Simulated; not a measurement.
**Sensitivity of the G0W0 gap of Ge2Sb2Te5 (P-3m1)**

Aim: change settings of a G0W0 run on Ge2Sb2Te5 (P-3m1) and see what moves.

Program: an electronic-structure code. Level of theory: G0W0 on PBE, plane waves, PAW; PAW set soft_1. Results are calculated unless marked as measured.

## (1) Starting point

The structure is trigonal, space group P-3m1 (No. 164). The conventional cell has a = 4.294 Å, b = 4.294 Å, c = 17.101 Å, α = 90.00°, β = 90.00°, γ = 120.00°. Ge has 6 Te at 3.00 to 3.04 Å nearest. Nearest to Sb lie 6 Te at 3.01 to 3.20 Å. Nearest to Te lie 6 Ge at 3.04 Å. Nearest to Te lie 3 Ge at 3.00 Å and 3 Sb at 3.20 Å. Nearest to Te lie 3 Sb at 3.01 Å. Farther neighbours and most contacts between anions are not listed.

The cell and positions are those that the Materials Project relaxed with its own functionals (PBE, PBE+U or r2SCAN), kept fixed. Spin-orbit coupling is left out unless a step names it.

## (2) The base run: 6×6×1 mesh, 620 empty bands, screening to 100 eV, PAW set soft_1 files

Now the one-shot GW correction: screening in the RPA, then the self-energy of the levels asked for. This step takes PAW set soft_1 files.

The input, input.yaml:

```yaml
crystal:
  lattice:
    - [4.2940644248, 0.0, 0.0]
    - [-2.1470322124, 3.7187688774, 0.0]
    - [0.0, 0.0, 17.101346]
  atoms:
    - { symbol: Ge, position: [0.33333333, 0.66666667, 0.897105] }
    - { symbol: Ge, position: [0.66666667, 0.33333333, 0.102895] }
    - { symbol: Sb, position: [0.0, 0.0, 0.679932] }
    - { symbol: Sb, position: [0.0, 0.0, 0.320068] }
    - { symbol: Te, position: [0.0, 0.0, 0.0] }
    - { symbol: Te, position: [0.66666667, 0.33333333, 0.798458] }
    - { symbol: Te, position: [0.33333333, 0.66666667, 0.201542] }
    - { symbol: Te, position: [0.33333333, 0.66666667, 0.580108] }
    - { symbol: Te, position: [0.66666667, 0.33333333, 0.419892] }
kpoints:
  mp_grid: { grid: [6, 6, 1] }
hamiltonian:
  xc: pbe
  pseudopotentials: { kind: paw, paw: { folder: soft_1 } }
scf:
  occupations: { method: fixed }
gw:
  n_empty_bands: 620
  ecut_chi: 100
  qp_bands: [v3, c3]
  qp_kpoints: band_edges
  screening: { model: contour_deformation }
```

Launch:

```console
$ dft run input.yaml --threads 2 --pin off --max-ram 92160MiB --backend cuda --events-out ev --progress --plain --runs-dir out --devices 1 --max-vram 13GiB
```

Numbers of over 12 decimals in the logs are rounded to 6 here.

The program printed:

```text
GPUs: using 1 of 1 available (devices: 1).
Engine: dft, x86_64-unknown-linux-gnu
Pseudopotentials: kind: paw
Pseudopotential: Ge, paw, valence charge 14, recommended cutoff 420 eV (normal), soft_1/Ge.paw
Pseudopotential: Sb, paw, valence charge 15, recommended cutoff 420 eV (normal), soft_1/Sb.paw
Pseudopotential: Te, paw, valence charge 16, recommended cutoff 420 eV (normal), soft_1/Te.paw
Functional definition: PBE
  parameter kappa = 0.804
  parameter beta = 0.066725
  exchange = pbe_x(kappa = kappa, mu = beta*pi^2/3)
  correlation = pbe_c(beta = beta)
device memory: the entry about to start is reckoned to put 3.2 GiB on a device that reports 37.3 GiB free (of which the cap on the GPU budget leaves the run 13.0 GiB)
GPU FFT provider: cuFFT
GPU libraries: cuBLAS 13.8.2, cuFFT 12.4.0, cuSOLVER 12.3.4
Crystal: 9 atoms, lattice volume = 273.085 Å³
Basis set: ecut = 420 eV, 5295 PW (Γ)
Bands: 83, of which v1, the nominal top of the filled ones, is band 69 counted from 1 (68 counted from 0)
Symmetry: 12 space group operations
Space group: P-3m1 (ITA 164), of the structure as read, at distance tolerance 6.5e-5 Å
k-points: 7 of 36
Non-local potential: Ge, projectors of the file, l = 0: 2, l = 1: 2, l = 2: 3, l = 3: 1
Non-local potential: Sb, projectors of the file, l = 0: 2, l = 1: 2, l = 2: 2, l = 3: 1
Non-local potential: Te, projectors of the file, l = 0: 2, l = 1: 2, l = 2: 2, l = 3: 1
PAW form: soft (Blöchl's): semilocal exchange-correlation on the pseudo side does not see the compensation charge
PAW one-centre angular grid: Ge, 590 points (default); XC on 64 Gauss nodes
PAW one-centre angular grid: Sb, 590 points (default); XC on 64 Gauss nodes
PAW one-centre angular grid: Te, 590 points (default); XC on 64 Gauss nodes
Initial density: superposition of atomic densities (chi_scale 0.1, normalization cell, long waves kept (reshape's long-wave potential 0.31 eV rms))
Initial wavefunctions: pseudopotential atomic-orbital guess
GPU buffer pool allocated for 108000 grid points (all kernels)
GPU transforms: local potential and band sums: pruned to the plane-wave sphere, on 30×30×120
Functional: x = pbe(κ = 0.804, μ = 0.219515), c = pbe(β = 0.066725)
SCF iter   1: F=—  HF=-56460.932716 eV  |F-HF|=—  |Δ(HF+E_count)|=         —  Δρ=1.54e-2  dr2=1.05e1  ethr=3.10e-3  ⟨swp⟩=4.9  Hψ=1861  notcnv=0  defer=80
preconditioner: auto → Resta (q_TF=auto, 2.435 Å⁻¹)  ε∞=4.6  [insulator: Δε(μ)=0.115 eV  Ē_g=8.223 eV  n_scr=66 (ndim 8)  ℏωp=15.6 eV  f_vac=0.005  ε∞_Penn≈4.6]
SCF iter   2: F=—  HF=-56461.185860 eV  |F-HF|=—  |Δ(HF+E_count)|=   2.53e-1  Δρ=1.53e-2  dr2=1.73e1  ethr=3.10e-3  ⟨swp⟩=3.0  Hψ=761  notcnv=0  defer=71
[...]
E_xc         = -953.609457
  E_vxc        = -820.491784  (∫ρ·V_xc dr)
  E_paw        = -36448.575561  (= ΣΔE_a)
  E_vpaw       = -3239.112593  (= ΣTr[D̂ρ^β])
  E_aug_tail   = 0.000745  (compensation charges beyond the density's cutoff)
  E_ewald      = -13595.634202
  E_smearing   = -0.000000  (= −TS)
  E_closure    = 0.000000  (closes the sum)
  Σ components = -56460.360881   (vs F -56460.360881, Δ=0.00e0)
--- Band table (eV; the first three rows and the last of 7) ---
  k-point 0: bands = [... 65 lower, 7.9629, 8.0884, 8.3973, 9.2318, 9.5063, 9.5063, 9.5514, 10.1500, ... 10 higher]
  k-point 1: bands = [... 65 lower, 7.9096, 8.1649, 8.5658, 9.0021, 9.7827, 9.8254, 10.3519, 10.4302, ... 10 higher]
  k-point 2: bands = [... 65 lower, 7.3755, 7.8749, 8.0577, 8.4474, 10.0894, 10.1562, 10.5569, 10.7322, ... 10 higher]
  k-point 6: bands = [... 65 lower, 6.9058, 8.4562, 8.4562, 8.5653, 9.9321, 9.9321, 10.1759, 11.9024, ... 10 higher]
--- G₀W₀: contour deformation, 8 samples at zero and on the imaginary axis and 1 off it, 36 q-points, 620 empty bands' worth ---
  eigenvalues of the whole cell's RPA ε∞ on this k-mesh (on a slab, of 1 + 4πα/V) = 59.4171, 213.9455, 213.9455; static W/v taken at q = 0 is 0.007204
  bands read: the sum over 689 bands ends inside a degenerate multiplet in 1 slot, whose members it reads at an even weight; the widest, k=0: bands 689 to 690 (counted from 1) at 1/2 each
  gw.qp_kpoints: band_edges: 5 of 7 stored k-points solved, in 1 pass; an edge of the gap read off the rows below is read off those points alone
    valence top: of the k-points left out ik 2 came nearest to being solved in a further pass, in band 69 (counted from 1, as in the quasiparticle table): it holds the edge there only if its correction is more favourable than any solved in that band by at least 0.784 eV; those differ by 0.062 eV
    conduction bottom: of the k-points left out ik 2 came nearest to being solved in a further pass, in band 70 (counted from 1, as in the quasiparticle table): it holds the edge there only if its correction is more favourable than any solved in that band by at least 0.583 eV; those differ by 0.061 eV
    ik  band        ε_KS         Σx   Σc(E_QP)       V_xc       Z   E_QP_lin       E_QP  E_QP is
     0    67      8.0884   -14.3311     0.0705   -14.1373  0.7396     7.9643     7.9651  root
     0    68      8.3973   -14.3874     0.2532   -13.9764  0.7389     8.2379     8.2395  root
     0    69      9.2318   -14.4066    -0.0413   -14.2909  0.7418     9.0734     9.0749  root
     0    70      9.5063    -9.7141    -2.9002   -12.5162  0.7415     9.4086     9.4082  root
     0    71      9.5063    -9.7141    -2.9002   -12.5162  0.7415     9.4086     9.4082  root
     0    72      9.5514    -9.4169    -3.2618   -12.6244  0.7510     9.4973     9.4971  root
     1    67      8.1649   -15.3179     1.1297   -13.9314  0.7290     7.8975     7.9081  root
     1    68      8.5658   -15.2789     0.6585   -14.4269  0.7354     8.3693     8.3722  root
[...]
6    69      8.5653   -15.0921     0.6791   -14.1938  0.7363     8.3415     8.3461  root
     6    70      9.9321    -9.4197    -3.2942   -12.6519  0.7408     9.8703     9.8701  root
     6    71      9.9321    -9.4197    -3.2942   -12.6519  0.7408     9.8703     9.8701  root
     6    72     10.1759    -9.4592    -3.3610   -12.7633  0.7377    10.1192    10.1189  root
[key lines of the parts left out:]
SCF converged after 11 iterations
Free energy (F): -56460.360881 eV
Fermi energy:    9.231845 eV
```

The job ended after 40 s (1 × NVIDIA H100 80GB HBM3 (shared by 6 runs) with 2 threads of AMD EPYC 7R13 (Zen 3), shared host; peak memory 2.2 GiB).

Reading the cycles: dr2 is the Hartree energy of the density residual (eV), the measure of convergence; HF is the Harris–Foulkes estimate of the energy, which meets the free energy F at convergence.

Numbers from this step:

```yaml
bands_summed: 689
rpa_eps_infinity_on_this_mesh_eigenvalues: 59.42, 213.9, 213.9
plane_waves_in_the_screening_matrix: 639
q_points_in_the_mesh: 36
g0w0_gap_on_the_mesh: 0.3333 eV
k_of_the_valence_top: 0, 0, 0
k_of_the_conduction_bottom: 0, 0, 0
starting_gap_on_the_mesh: 0.2744 eV
z_at_the_valence_top: 0.7418
z_at_the_conduction_bottom: 0.7415
least_direct_g0w0_gap_on_the_computed_points: 0.3333 eV
```

The gap on the mesh goes from 0.27 eV to 0.33 eV, a correction of +0.06 eV. Between the two edge states, bare exchange in place of the xc potential would open the gap by 2.92 eV, and correlation takes back 2.86 eV.

## (3) Variant: larger pair-density box

Changes to input.yaml since step 2:

```diff
@@ -28 +28,2 @@
   screening: { model: contour_deformation }
+  ecutfock_ratio: 2
```

The program printed:

```text
GPUs: using 1 of 1 available (devices: 1).
[...]
GPU FFT provider: cuFFT
GPU libraries: cuBLAS 13.8.2, cuFFT 12.4.0, cuSOLVER 12.3.4
Crystal: 9 atoms, lattice volume = 273.085 Å³
Basis set: ecut = 420 eV, 5295 PW (Γ)
Bands: 83, of which v1, the nominal top of the filled ones, is band 69 counted from 1 (68 counted from 0)
Symmetry: 12 space group operations
[...]
k-points: 7 of 36
[...]
GPU buffer pool allocated for 108000 grid points (all kernels)
[...]
SCF iter   1: F=—  HF=-56460.932716 eV  |F-HF|=—  |Δ(HF+E_count)|=         —  Δρ=1.54e-2  dr2=1.05e1  ethr=3.10e-3  ⟨swp⟩=4.9  Hψ=1861  notcnv=0  defer=80
[...]
SCF iter  11: F=-56460.360881 eV  HF=-56460.360881 eV  |F-HF|=1.31e-8  |Δ(HF+E_count)|=   1.31e-7  Δρ=1.39e-6  dr2=8.37e-9  ethr=7.25e-11  ⟨swp⟩=13.0  Hψ=2714  notcnv=0
SCF 1 converged in 11 iterations: F = -56460.360881 eV  dr2 = 8.37e-9
[...]
NSCF: frozen V_eff on 7 k-points
[...]
G₀W₀ screening: q 1/7
[... further progress lines ...]
[...]
SCF converged after 11 iterations
Free energy (F): -56460.360881 eV
[...]
Internal energy: -56460.360881 eV  (E = F + TS)
E sigma→0 (E₀):  -56460.360881 eV
Fermi energy:    9.231845 eV
[...]
--- Band table (eV; the first three rows and the last of 7) ---
  k-point 0: bands = [... 65 lower, 7.9629, 8.0884, 8.3973, 9.2318, 9.5063, 9.5063, 9.5514, 10.1500, ... 10 higher]
  k-point 1: bands = [... 65 lower, 7.9096, 8.1649, 8.5658, 9.0021, 9.7827, 9.8254, 10.3519, 10.4302, ... 10 higher]
  k-point 2: bands = [... 65 lower, 7.3755, 7.8749, 8.0577, 8.4474, 10.0894, 10.1562, 10.5569, 10.7322, ... 10 higher]
  k-point 6: bands = [... 65 lower, 6.9058, 8.4562, 8.4562, 8.5653, 9.9321, 9.9321, 10.1759, 11.9024, ... 10 higher]
[...]
0    67      8.0884   -14.3311     0.0705   -14.1373  0.7396     7.9643     7.9651  root
     0    68      8.3973   -14.3874     0.2532   -13.9764  0.7389     8.2379     8.2395  root
     0    69      9.2318   -14.4066    -0.0413   -14.2909  0.7418     9.0734     9.0749  root
     0    70      9.5063    -9.7141    -2.9002   -12.5162  0.7415     9.4086     9.4082  root
     0    71      9.5063    -9.7141    -2.9002   -12.5162  0.7415     9.4086     9.4082  root
     0    72      9.5514    -9.4169    -3.2618   -12.6244  0.7510     9.4973     9.4971  root
     1    67      8.1649   -15.3179     1.1297   -13.9314  0.7290     7.8975     7.9081  root
     1    68      8.5658   -15.2789     0.6585   -14.4269  0.7354     8.3693     8.3722  root
[...]
6    69      8.5653   -15.0921     0.6791   -14.1938  0.7363     8.3415     8.3461  root
     6    70      9.9321    -9.4197    -3.2942   -12.6519  0.7408     9.8703     9.8701  root
     6    71      9.9321    -9.4197    -3.2942   -12.6519  0.7408     9.8703     9.8701  root
     6    72     10.1759    -9.4592    -3.3610   -12.7633  0.7377    10.1192    10.1189  root
```

Wall time 44 s (1 × NVIDIA H100 80GB HBM3 (shared by 6 runs) with 2 threads); peak memory 2.2 GiB.

The G0W0 gap on the mesh is 0.333 eV.

Against the base:

```csv
setting,base,variant
ecutfock ratio,-,2
```

```csv
quantity,variant,base
starting gap on the mesh,0.274,0.274
G0W0 gap on the mesh,0.333,0.333
least direct G0W0 gap on the computed points,0.333,0.333
Z at the valence top,0.742,0.742
Z at the conduction bottom,0.741,0.741
```

## (4) Variant: all filled levels at the zone centre

Changes to input.yaml since step 3:

```diff
@@ -25,5 +25,4 @@
   ecut_chi: 100
-  qp_bands: [v3, c3]
-  qp_kpoints: band_edges
+  qp_bands: [lowest, c2]
+  qp_kpoints: [[0, 0, 0]]
   screening: { model: contour_deformation }
-  ecutfock_ratio: 2
```

The program printed:

```text
GPUs: using 1 of 1 available (devices: 1).
[...]
GPU FFT provider: cuFFT
GPU libraries: cuBLAS 13.8.2, cuFFT 12.4.0, cuSOLVER 12.3.4
Crystal: 9 atoms, lattice volume = 273.085 Å³
Basis set: ecut = 420 eV, 5295 PW (Γ)
Bands: 83, of which v1, the nominal top of the filled ones, is band 69 counted from 1 (68 counted from 0)
Symmetry: 12 space group operations
[...]
k-points: 7 of 36
[...]
GPU buffer pool allocated for 108000 grid points (all kernels)
[...]
SCF iter   1: F=—  HF=-56460.932716 eV  |F-HF|=—  |Δ(HF+E_count)|=         —  Δρ=1.54e-2  dr2=1.05e1  ethr=3.10e-3  ⟨swp⟩=4.9  Hψ=1861  notcnv=0  defer=80
[...]
SCF iter  11: F=-56460.360881 eV  HF=-56460.360881 eV  |F-HF|=1.31e-8  |Δ(HF+E_count)|=   1.31e-7  Δρ=1.39e-6  dr2=8.37e-9  ethr=7.25e-11  ⟨swp⟩=13.0  Hψ=2714  notcnv=0
SCF 1 converged in 11 iterations: F = -56460.360881 eV  dr2 = 8.37e-9
[...]
G₀W₀ screening: q 1/7
[... further progress lines ...]
[...]
SCF converged after 11 iterations
Free energy (F): -56460.360881 eV
[...]
Internal energy: -56460.360881 eV  (E = F + TS)
E sigma→0 (E₀):  -56460.360881 eV
Fermi energy:    9.231845 eV
[...]
--- Band table (eV; the first three rows and the last of 7) ---
  k-point 0: bands = [... 65 lower, 7.9629, 8.0884, 8.3973, 9.2318, 9.5063, 9.5063, 9.5514, 10.1500, ... 10 higher]
  k-point 1: bands = [... 65 lower, 7.9096, 8.1649, 8.5658, 9.0021, 9.7827, 9.8254, 10.3519, 10.4302, ... 10 higher]
[...]
0     4    -27.8925   -52.0478     9.3793   -40.8948  0.6045   -29.8654   -29.6662  root ?
     0     5    -27.8865   -52.0521     9.3722   -40.8985  0.6041   -29.8600   -29.6679  root ?
     0     6    -27.8865   -52.0521     9.3722   -40.8985  0.6041   -29.8600   -29.6679  root ?
     0     7    -27.8832   -52.0667     9.3723   -40.9053  0.6044   -29.8634   -29.6722  root ?
     0     8    -27.8832   -52.0667     9.3723   -40.9053  0.6044   -29.8634   -29.6722  root ?
[...]
0    45    -15.7411   -62.4585    11.9114   -47.4575  0.6191   -19.0448   -18.8308  root ?
     0    46     -3.9193   -20.7849     6.8078   -14.0235  0.5849    -3.8728    -3.8728  root ?
     0    47     -3.6436   -20.7305     6.6146   -14.1205  0.5860    -3.6390    -3.6390  root ?
     0    48     -3.3085   -20.7654     6.5753   -14.1744  0.5963    -3.3243    -3.3241  root ?
     0    49     -2.5304   -20.9713     6.0695   -14.8437  0.6252    -2.5886    -2.5885  root
     0    50     -2.2133   -21.1365     5.9428   -15.0945  0.6439    -2.3130    -2.3125  root
     0    51      0.5825   -18.9630     4.5633   -14.3017  0.6557     0.4839     0.4845  root
     0    52      0.6517   -19.3223     4.3276   -14.8631  0.6822     0.5192     0.5201  root
     0    53      2.3047   -19.5758     3.3814   -16.1379  0.6879     2.2481     2.2482  root
     0    54      3.3486   -18.8717     2.9255   -15.8984  0.6968     3.3008     3.3009  root
     0    55      6.5352   -15.5059     1.7584   -13.5426  0.6980     6.3271     6.3303  root
     0    56      7.1202   -15.4172     1.5968   -13.5615  0.7081     6.8502     6.8613  root
[...]
0    68      8.3973   -14.3874     0.2532   -13.9764  0.7389     8.2379     8.2395  root
     0    69      9.2318   -14.4066    -0.0413   -14.2909  0.7418     9.0734     9.0749  root
     0    70      9.5063    -9.7141    -2.9002   -12.5162  0.7415     9.4086     9.4082  root
     0    71      9.5063    -9.7141    -2.9002   -12.5162  0.7415     9.4086     9.4082  root
```

The job ended after 43 s (1 × NVIDIA H100 80GB HBM3 (shared by 6 runs) with 2 threads; peak memory 2 GiB).

Absolute levels on the run's own zero. QP, by row, the first 40 of 71 rows:

```csv
k index,band,KS (eV),Sigma_x (eV),Sigma_c (eV),Vxc (eV),Z,QP linearised (eV),QP (eV),source,doubts
0,1,-27.89,-52.05,9.382,-40.89,0.6046,-29.87,-29.67,root,energies_apart
0,2,-27.89,-52.05,9.382,-40.89,0.6046,-29.87,-29.67,root,energies_apart
0,3,-27.89,-52.05,9.379,-40.89,0.6045,-29.87,-29.67,root,energies_apart
0,4,-27.89,-52.05,9.379,-40.89,0.6045,-29.87,-29.67,root,energies_apart
0,5,-27.89,-52.05,9.372,-40.9,0.6041,-29.86,-29.67,root,energies_apart
0,6,-27.89,-52.05,9.372,-40.9,0.6041,-29.86,-29.67,root,energies_apart
0,7,-27.88,-52.07,9.372,-40.91,0.6044,-29.86,-29.67,root,energies_apart
0,8,-27.88,-52.07,9.372,-40.91,0.6044,-29.86,-29.67,root,energies_apart
0,9,-27.88,-52.05,9.368,-40.9,0.6029,-29.85,-29.67,root,energies_apart
0,10,-27.88,-52.05,9.367,-40.9,0.6031,-29.85,-29.67,root,energies_apart
0,11,-27.67,-52.04,9.203,-40.89,0.6358,-29.79,-29.62,root,energies_apart
0,12,-27.67,-52.04,9.203,-40.89,0.6358,-29.79,-29.62,root,energies_apart
0,13,-27.66,-52.06,9.21,-40.89,0.6371,-29.8,-29.62,root,energies_apart
0,14,-27.66,-52.06,9.21,-40.89,0.6371,-29.8,-29.62,root,energies_apart
0,15,-27.66,-52.06,9.21,-40.89,0.6371,-29.8,-29.62,root,energies_apart
0,16,-27.66,-52.06,9.21,-40.89,0.6371,-29.8,-29.62,root,energies_apart
0,17,-27.65,-52.05,9.207,-40.9,0.6366,-29.77,-29.6,root,energies_apart
0,18,-27.65,-52.05,9.207,-40.9,0.6366,-29.77,-29.6,root,energies_apart
0,19,-27.65,-52.05,9.207,-40.9,0.6366,-29.77,-29.6,root,energies_apart
0,20,-27.65,-52.05,9.207,-40.9,0.6366,-29.77,-29.6,root,energies_apart
0,21,-27.55,-52.06,9.229,-40.89,0.6374,-29.68,-29.49,root,energies_apart
0,22,-27.55,-52.06,9.229,-40.89,0.6374,-29.68,-29.49,root,energies_apart
0,23,-27.55,-52.05,9.223,-40.9,0.6352,-29.66,-29.48,root,energies_apart
0,24,-27.55,-52.05,9.223,-40.9,0.6359,-29.66,-29.48,root,energies_apart
0,25,-27.55,-52.05,9.223,-40.9,0.6359,-29.66,-29.48,root,energies_apart
0,26,-20.49,-48.84,8.536,-38.46,0.6399,-22.49,-22.33,root,energies_apart
0,27,-20.49,-48.84,8.536,-38.46,0.6399,-22.49,-22.33,root,energies_apart
0,28,-20.49,-48.84,8.536,-38.46,0.6399,-22.49,-22.33,root,energies_apart
0,29,-20.49,-48.84,8.536,-38.46,0.6399,-22.49,-22.33,root,energies_apart
0,30,-20.48,-48.83,8.524,-38.47,0.6401,-22.49,-22.32,root,energies_apart
0,31,-20.48,-48.83,8.524,-38.47,0.6401,-22.49,-22.32,root,energies_apart
0,32,-20.48,-48.86,8.54,-38.47,0.6414,-22.5,-22.33,root,energies_apart
0,33,-20.48,-48.86,8.54,-38.47,0.6414,-22.5,-22.33,root,energies_apart
0,34,-20.48,-48.86,8.54,-38.47,0.6414,-22.5,-22.33,root,energies_apart
0,35,-20.48,-48.86,8.54,-38.47,0.6414,-22.5,-22.33,root,energies_apart
0,36,-15.75,-62.46,11.93,-47.43,0.6194,-19.06,-18.84,root,energies_apart
0,37,-15.75,-62.46,11.93,-47.43,0.6194,-19.06,-18.84,root,energies_apart
0,38,-15.75,-62.47,11.93,-47.44,0.6201,-19.06,-18.84,root,energies_apart
0,39,-15.75,-62.47,11.93,-47.44,0.6201,-19.06,-18.84,root,energies_apart
0,40,-15.74,-62.45,11.91,-47.45,0.6191,-19.04,-18.83,root,energies_apart
```

Against the base:

```csv
setting,base,variant
levels asked,v3 to c3,lowest to c2
points asked,band edges,"[[0, 0, 0]]"
```

## (5) Outcome

- base: 0.33 eV, 40 s
- larger pair-density box: 0.33 eV, 44 s
- all filled levels at the zone centre: direct gap at the listed points 0.33 eV, 43 s

**Reading.** Larger pair-density box: the gap moves by +0.00 eV. All filled levels at the zone centre: only the listed points were computed; the least direct gap there is 0.33 eV, with levels asked and points asked changed against the base. All runs here use a coarse mesh and modest cutoffs; they test settings and are not final values. The 6×6×1 mesh is coarse for this cell (its supercell is 17 Å along the shortest edge). The RPA ε∞ on it, from the PBE start, is 59.42 and 213.95; such meshes misread the long-range screening, most where the gap is narrow. With atoms this heavy and so narrow a gap, spin-orbit coupling can invert the bands. These scalar-relativistic gaps are then model values, not to be set against experiment, and a spin-orbit change taken from DFT can't simply be added. On this mesh the RPA ε∞ passes 90, more than nearly any semiconductor shows; a coarse mesh does this where one point with a narrow direct gap carries much weight. The screening is then too strong, and the G0W0 gap should not be taken as the material's.

[Paths, hosts, dates, memory and timing lines, banners, echoed tables and standing remarks are left out of the program output.]

[Logs are printed without paths, hosts, clocks, repeated set-up lines and the standing remarks that a program may print on its own settings, such as how far it seeks lower states.]

[Runs of the session that timed out or met a known fault of the program may be left out.]

[Cells called generated may have been cut or substituted from an entry of the Crystallography Open Database or the Materials Project.]

[Hosts, paths, dates, database ids (printed as entryN), source tags and the programs' standing remarks are cut or masked in the printed files.]
